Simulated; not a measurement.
# The substitutional impurity In_Si in Si3N4 (P6_3/m) at charge +1, part 2 of 2

Wanted: the geometry of In_Si at charge +1 in Si3N4 (P6_3/m), and the states that it brings. We take a cell of 126 host atoms with 1 Si taken out and 1 In put in.

Plane-wave PAW DFT, PBEsol; relaxation and single points of a defect supercell at fixed charge in a uniform background.

So far: Set-up; Relaxation, PBEsol.

### 3. Single point on the relaxed structure

Level of this step: plane-wave PAW DFT, PBEsol; single point of a charged defect supercell on the structure relaxed with PBEsol; PAW set soft_1.

The relaxed structure is kept and the sampling changed to a 2×2×2 shifted mesh. This run also reports how far each state near the gap is spread, and the spin density at the nuclei.

The sampling is now a 2×2×2 shifted mesh.

File qp1_M2.point/input.yaml:

```yaml
crystal:
  checkpoint: "../qp1_M2.relax.run"
  host: checkpoint
total_charge: 1
basis:
  ecutwfc: 420
  xc_grid: 2
hamiltonian:
  xc: pbesol
  pseudopotentials: { kind: paw, paw: { folder: soft_1 }, xc_functional: pbe }
kpoints:
  mp_grid: { grid: [2, 2, 2], shift: [0.5, 0.5, 0.5] }
magnetization:
  spin_polarized: true
  initial_magnetization: 2
  spin_locking: { lock_magnetization: hard }
scf:
  occupations: { method: fermi_dirac, width: 0.01 }
  max_iter: 60
output:
  forces: true
  eigenvalues: true
  charged_corrections:
    epsilon: [4.29, 4.29, 4.37]
    static_epsilon: [8.29, 8.29, 8.25]
    defect_position: [0.352834, 0.473222, 0.583333]
  eigenstates: { localisation: true }
  populations: true
  efg: {}
checkpoint:
  read: "../qp1_M2.relax.run"
  write: "../qp1_M2.point.run"
  compress: false
  write_wavefunctions: false
  write_every: 100000
```

Started as:

```sh
$ dft run input.yaml --threads 4 --pin off --max-ram 15073MiB --backend cpu --events-out ev --progress --plain --runs-dir out
```

Numbers of over 12 decimals in the logs are rounded to 6 here.

Log:

```text
[...]
crystal.checkpoint: the structure is that of <dir>, a `relax` run, at its step 8: its result, under pbesol at a charge of 1 e; 126 atoms read, 0 with a starting moment; crystal.structure_sha256 for this input is
In: output.efg is read without spin–orbit coupling, which moves field gradients at and beside such atoms by some per cent and up to a factor of two; PAW files take it under magnetization.noncollinear and magnetization.spin_orbit
[...]
Crystal: 126 atoms, lattice volume = 1318.628 Å³
Basis set: ecut = 420 eV, 25805 PW (Γ), exchange–correlation on 180×180×120 points (8 copies of the dense FFT grid, shifted against one another)
Bands: 419, of which v1, the nominal top of the filled ones, is band 292 counted from 1 (291 counted from 0)
Symmetry: 1 space group operations
[...]
k-points: 4 of 8 (time reversal used)
[...]
Stability of the state it starts from, as read at its close in the collinear treatment: not read negative (Ritz values of 1 − χ₀K, real part plus size of imaginary part, from 1.1 to 1.3, by its mixing steps under no symmetry); [...]
Starting moments: Σ|m| = 2 μB on 126 of 126 sites; this step starts from the density that it was given
[...]
iter 1 solved again at ethr=1.38e-5 eV; its pass at ethr=3.10e-3 eV (dr2=8.09e-2 eV) is discarded
[...]
SCF iter  11: F=-65870.416339 eV  HF=-65870.416339 eV  |F-HF|=1.92e-9  |Δ(HF+E_count)|=   5.84e-9  Δρ=1.76e-7 (↑1.63e-7 ↓1.76e-7)  dr2=1.68e-9  dr2_m=5.45e-11  M=2.000 μB ∫|m|=2.164 μB  ethr=1.98e-12  ⟨swp⟩=2.6  Hψ=5828  notcnv=0
SCF 1 converged in 11 iterations: F = -65870.416339 eV  dr2 = 1.68e-9
[...]
SCF converged after 11 iterations
[...]
Magnetization: 2.0000 μB (293.0000 up, 291.0000 down)
Absolute magnetization: 2.1663 μB (∫|ρ↑−ρ↓|, with the PAW one-centre terms)
[...]
Per-site moments (μB) at R_I (Å): [(-0.000200569, 0.712218), (-0.000209356, 0.687034), (-0.000178072, 0.710053), [... 123 left out ...]
Free energy (F): -65870.416339 eV
[...]
Internal energy: -65870.415298 eV  (E = F + TS)
E sigma→0 (E₀):  -65870.415819 eV
Entropy (-TS):   -0.001042 eV (-0.008 meV/atom)
Fermi energy:    8.034665 (↑ 10.406980, ↓ 7.979844) eV
[...]
--- Forces (eV/Å), atoms counted from 1 ---
  atom   1  Si     0.05091580    -0.05830314    -0.00699719
  atom   2  Si     0.03266120    -0.05242180    -0.00893613
  [... 41 atoms left out ...]
  atom  44  In     0.01337911    -0.07172281     0.01437536
  [... 7 atoms left out ...]
  atom  52  Si     0.00257412     0.11063442    -0.00472847
  [... 3 atoms left out ...]
  atom  56  Si    -0.08900786    -0.05311771    -0.00834956
  [... 5 atoms left out ...]
  atom  62  N      0.00192323    -0.01198423     0.00285994
  [... 4 atoms left out ...]
  atom  67  N     -0.00388979     0.00084481     0.00634745
  [... 3 atoms left out ...]
  atom  71  N      0.00300348     0.03870542     0.00561821
  [... 11 atoms left out ...]
  atom  83  N     -0.00214605     0.01696765    -0.00553153
  [... 2 atoms left out ...]
  atom  86  Si     0.02539874    -0.05977860    -0.00004502
  [... 26 atoms left out ...]
  atom 113  N     -0.02187616     0.04792074    -0.00245895
  [... 13 atoms left out ...]
  max |Σ_I F_I| component: 2.02e-5 eV/Å
--- PAW observables at the nuclei: V_zz in 10²¹ V/m², potentials from the cell's mean, atoms counted from 1 ---
  [... 2 lines on atoms farther from the defect left out ...]
  atom   2  Si V_zz =    +1.726243   η = 0.9387   by run symmetry: allowed
            electrostatic potential = -1360.328083 V   contact ρ = 12820.476113 e/Å³   contact ρ_s (e/Å³): all electrons -0.053616, valence -0.053008
  [... 82 lines on atoms farther from the defect left out ...]
  atom  44  In V_zz =    +5.075634   η = 0.9284   by run symmetry: allowed
[...]
atom  52  Si V_zz =    -0.843741   η = 0.2419   by run symmetry: allowed
[...]
atom  56  Si V_zz =    +1.764063   η = 0.2175   by run symmetry: allowed
[...]
atom  62  N  V_zz =    -1.209894   η = 0.2437   by run symmetry: allowed
[...]
atom  67  N  V_zz =    -2.684873   η = 0.3596   by run symmetry: allowed
[...]
atom  71  N  V_zz =    -3.272259   η = 0.2213   by run symmetry: allowed
[...]
atom  83  N  V_zz =    -4.494516   η = 0.0327   by run symmetry: allowed
[...]
atom  86  Si V_zz =    +1.735586   η = 0.9355   by run symmetry: allowed
[...]
atom 113  N  V_zz =    -3.265851   η = 0.2238   by run symmetry: allowed
[...]
F Makov-Payne    = n/a  (the rows are of the electrons' constant alone; dft place-levels tells what screens the charge)
[...]
--- Band table (eV; the first three rows and the last of 8) ---
[...]
[... further k-points left out ...]
--- Löwdin populations: 126 sites ---
  site symbol       q [e]    m [muB]
     0     Si      2.6356    -0.0018
     1     Si      2.6438    -0.0038
  [... 41 atoms left out ...]
    43     In     12.0041    -0.0097
  [... 7 atoms left out ...]
    51     Si      2.6340    -0.0052
  [... 3 atoms left out ...]
    55     Si      2.6350    -0.0072
  [... 5 atoms left out ...]
    61      N      5.8263     0.2968
  [... 4 atoms left out ...]
    66      N      5.8850     0.1153
  [... 3 atoms left out ...]
    70      N      5.9115     0.0524
  [... 11 atoms left out ...]
    82      N      5.8825     0.0138
  [... 2 atoms left out ...]
    85     Si      2.6438    -0.0039
  [... 26 atoms left out ...]
   112      N      5.9113     0.0527
  [... 13 atoms left out ...]
  spilling = 0.013743 (of n_electrons = 584.000000)
```

Wall time 10 min (4 threads of Arm Neoverse V1, shared host); peak memory 10 GiB; 37 min of CPU time.

In the SCF lines HF is the Harris–Foulkes energy and dr2 the Hartree energy of the density residual, in eV; the loop may stop once dr2 is under the threshold and the program's other checks hold. Hψ counts applications of the Hamiltonian.

Under PBEsol at a 2×2×2 shifted mesh the largest force component on this structure is 0.11 eV/Å, so it isn't at rest in these settings.

States next to the filling edge at the first k-point, on the run's own zero (eigenstates.tsv). The participation number counts the atoms that a state is spread over, of 126; bands count from 0.

```tsv
spin	band	energy (eV)	occupation	participation	largest share on	share
down	285	7.653	1.00	29.6	N61	0.08
down	286	7.702	1.00	32.0	N66	0.09
down	287	7.749	1.00	46.6	N106	0.08
down	288	7.811	1.00	42.4	N71	0.08
down	289	7.875	1.00	49.5	N64	0.05
down	290	7.936	0.99	40.6	N66	0.07
down	291	8.020	0.02	34.1	N62	0.09
down	292	8.072	0.00	14.8	N62	0.22
down	293	12.774	0.00	94.0	Si98	0.02
down	294	12.835	0.00	112.7	Si7	0.02
down	295	12.876	0.00	101.0	Si13	0.03
up	287	7.678	1.00	60.2	N76	0.03
up	288	7.712	1.00	50.6	N71	0.05
up	289	7.785	1.00	31.1	N23	0.08
up	290	7.820	1.00	36.8	N64	0.07
up	291	7.904	1.00	58.5	N66	0.04
up	292	7.944	1.00	49.4	N67	0.05
up	293	12.767	0.00	93.7	Si98	0.02
up	294	12.826	0.00	112.7	Si7	0.02
up	295	12.869	0.00	101.3	Si13	0.03
up	296	13.034	0.00	72.2	Si56	0.04
up	297	13.056	0.00	96.3	Si88	0.02
```

Under PBEsol at the first k-point of a 2×2×2 shifted mesh, the highest filled state is spin up, spread over 49 of 126 atoms, and the lowest empty one, 0.08 eV above it, is spin down, spread over 34 of 126 atoms.

Löwdin populations of the atoms near the centre, and their excess over far atoms of the same element, which can also hold differences between inequivalent host sites (the log counts sites from 0):

```tsv
atom	distance from the centre (Å)	electrons	excess
In44	0.06	12.004	-
N67	1.98	5.885	-0.010
N113	2.02	5.911	0.016
N71	2.03	5.911	0.016
N62	2.03	5.826	-0.069
Si86	2.94	2.644	0.008
Si2	2.94	2.644	0.008
N83	3.06	5.883	-0.013
```

The largest moments in the atoms' spheres: N62 0.19, N67 0.07, N104 0.06, N20 0.06, N22 0.05, N113 0.03 μB.

Contact couplings A = (2/3) μ0 ge μB gN μN ρs / (2S h), for each element's most abundant magnetic isotope:

```tsv
atom	isotope	distance from the centre (Å)	contact spin density (e/Å³)	A (MHz)
In44	115In	0.06	-0.597	-43.6
Si56	29Si	3.11	-0.0979	6.4
Si52	29Si	3.14	-0.0953	6.3
Si86	29Si	2.94	-0.0542	3.6
Si2	29Si	2.94	-0.0536	3.5
Si49	29Si	3.14	-0.0518	3.4
Si91	29Si	3.14	-0.0512	3.4
N62	14N	2.03	0.121	2.9
Si7	29Si	5.13	-0.0424	2.8
Si94	29Si	4.18	-0.0394	2.6
```

From the caveats of place-levels on the PBEsol run of this state at a 2×2×2 shifted mesh, each cut to its opening words:

- charge +1 (2 μB): it parts from the run at its places by a charge that spreads by about 3.1 Å along one vector (1.5 Å or more is wide), by its potential at epsilon [4.29, 4.29, [...]
- charge +1 (2 μB): its alignment with the host at atomic sites is doubtful: the mean over the far sites moves by +0.0562 eV from their farther parts to their nearer, more than [...]
- charge +1 (2 μB): its displacements don't fall off away from the defect: farther atoms stand 0.026 Å off the host's places
- charge +1 (2 μB): its moments are held at its close (magnetization.spin_locking), by a field of 0.036 eV a Bohr magneton, and its energy and levels are of the state that this [...]

### 4. Outcome

```json
{
 "charge": "+1",
 "total moment": "2.00 μB, locked in the input",
 "energy over the lowest state of this charge, uncorrected": "0.02 eV",
 "energy gained in the first finished relaxation of this state as set up": "9.42 eV, from the randomly displaced start",
 "largest displacement from the ideal sites": "0.30 Å",
 "neighbours of In44": "N 2.00, N 2.00, N 2.04, N 2.04, Si 2.94, Si 2.94 Å",
 "move of In44 off its site": "0.06 Å",
 "highest filled state at the first k-point": "spin up, spread over 49 of 126 atoms",
 "lowest empty state at the first k-point": "0.08 eV above it, spin down, spread over 34 of 126 atoms",
 "largest moment in an atom's sphere": "0.19 μB on N62"
}
```

In words: At charge +1 the cell relaxes by 9.42 eV from its start (a figure that depends in part on that start) in its first finished relaxation; after the last one (PBEsol) atoms stand up to 0.30 Å from the ideal sites; at the first k-point the highest filled state is spread over 49 of 126 atoms and the lowest empty one lies 0.08 eV above it. place-levels (PBEsol) holds charge +1 at 0 μB (lowest) and 2 μB (0.04 eV over the lowest), and puts (+1/0) at 0.00 eV (with band filling) above the valence top, with a gap of 4.19 eV. Another run of this charge, with another spin or start, lies 0.02 eV lower under PBEsol at a 2×2×2 shifted mesh, a margin that sampling or further relaxation can turn. The energy fell by 9.417 eV from the randomly displaced start; against the sites as typed, N62 ends farthest off, by 0.30 Å, once the mean shift is taken out. Under PBEsol the spin or a carrier reads as spread out; as far as it is, those hyperfine couplings shrink as the cell grows and aren't those of a centre alone. Keep in mind: the images are only 8.7 Å apart; PBEsol makes the gap too small and tends to spread out bound carriers; spin–orbit coupling, which can matter with heavy atoms, is left out; force components of up to 0.11 eV/Å remain in a run at the final settings.

[Logs are printed without paths, hosts, clocks, repeated set-up lines and the standing remarks that a program may print on its own settings, such as how far it seeks lower states.]

[Hosts, paths, dates, database ids (printed as entryN), source tags and the programs' standing remarks are cut or masked in the printed files.]

[A defect's name tells the site on which it was built; relaxed atoms can leave that site.]

[For some hosts the program warned that the k-mesh of the response run may be too coarse for force constants and the static dielectric constant; such warnings are not shown here.]
